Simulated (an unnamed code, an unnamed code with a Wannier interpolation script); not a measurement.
Planning a run of the unnamed code on YVO4 (I4_1/amd). The input:

```yaml
crystal:
  lattice:
    - [-3.55, 3.55, 3.135]
    - [3.55, -3.55, 3.135]
    - [3.55, 3.55, -3.135]
  atoms:
    - { symbol: "Y", position: [0.0, 0.0, 0.0] }
    - { symbol: "Y", position: [0.75, 0.25, 0.5] }
    - { symbol: V, position: [0.5, 0.5, 0.0] }
    - { symbol: V, position: [0.25, 0.75, 0.5] }
    - { symbol: O, position: [0.5094362024, 0.3255804878, 0.1838557146] }
    - { symbol: O, position: [0.0755804878, 0.3917247732, 0.3161442854] }
    - { symbol: O, position: [0.1417247732, 0.3255804878, 0.8161442854] }
    - { symbol: O, position: [0.0755804878, 0.7594362024, 0.6838557146] }
    - { symbol: O, position: [0.2405637976, 0.9244195122, 0.3161442854] }
    - { symbol: O, position: [0.6744195122, 0.4905637976, 0.8161442854] }
    - { symbol: O, position: [0.6082752268, 0.9244195122, 0.6838557146] }
    - { symbol: O, position: [0.6744195122, 0.8582752268, 0.1838557146] }
kpoints:
  mp_grid: { grid: [4, 4, 4] }
  band_path:
    path:
      - [[0.0, 0.0, 0.0], [0.0, 0.0, 0.5], [-0.5, 0.5, 0.5], [0.0, 0.0, 0.0], [0.44496578, 0.44496578, -0.44496578]]
      - [[-0.44496578, 0.55503422, 0.44496578], [-0.5, 0.5, 0.5]]
      - [[0.0, 0.0, 0.5], [0.25, 0.25, 0.25], [0.0, 0.5, 0.0], [0.0, 0.0, 0.0]]
    npoints: 10
hamiltonian:
  xc: lda
  pseudopotentials: { kind: paw_fr, paw: { folder: soft_1 }, xc_functional: pbe }
scf:
  occupations: { method: fermi_dirac, width: 0.02 }
  n_extra_bands: 16
magnetization:
  noncollinear: true
  spin_orbit: true
output:
  eigenvalues: true
```

```sh
dft run input.yaml --threads 4 --pin off --max-ram 18432MiB --backend cpu --events-out ev --progress --plain --runs-dir out
```

**Question.** How long will it take on 4 threads of Arm Neoverse V2, shared host, and how much memory?

It took 88 s; on shared hardware allow 44 s to 2.9 min. Peak host memory was 2.1 GiB. The sizes that set the cost: 3063 plane waves a state, 13 irreducible k points and 10 SCF cycles.

[Paths, hosts, dates, memory and timing lines, banners, echoed tables and standing remarks are left out of the program output.]

[Logs are printed without paths, hosts, clocks, repeated set-up lines and the standing remarks that a program may print on its own settings, such as how far it seeks lower states.]

[Runs of the session that timed out or met a known fault of the program may be left out.]

[Hosts, paths, dates, database ids (printed as entryN), source tags and the programs' standing remarks are cut or masked in the printed files.]
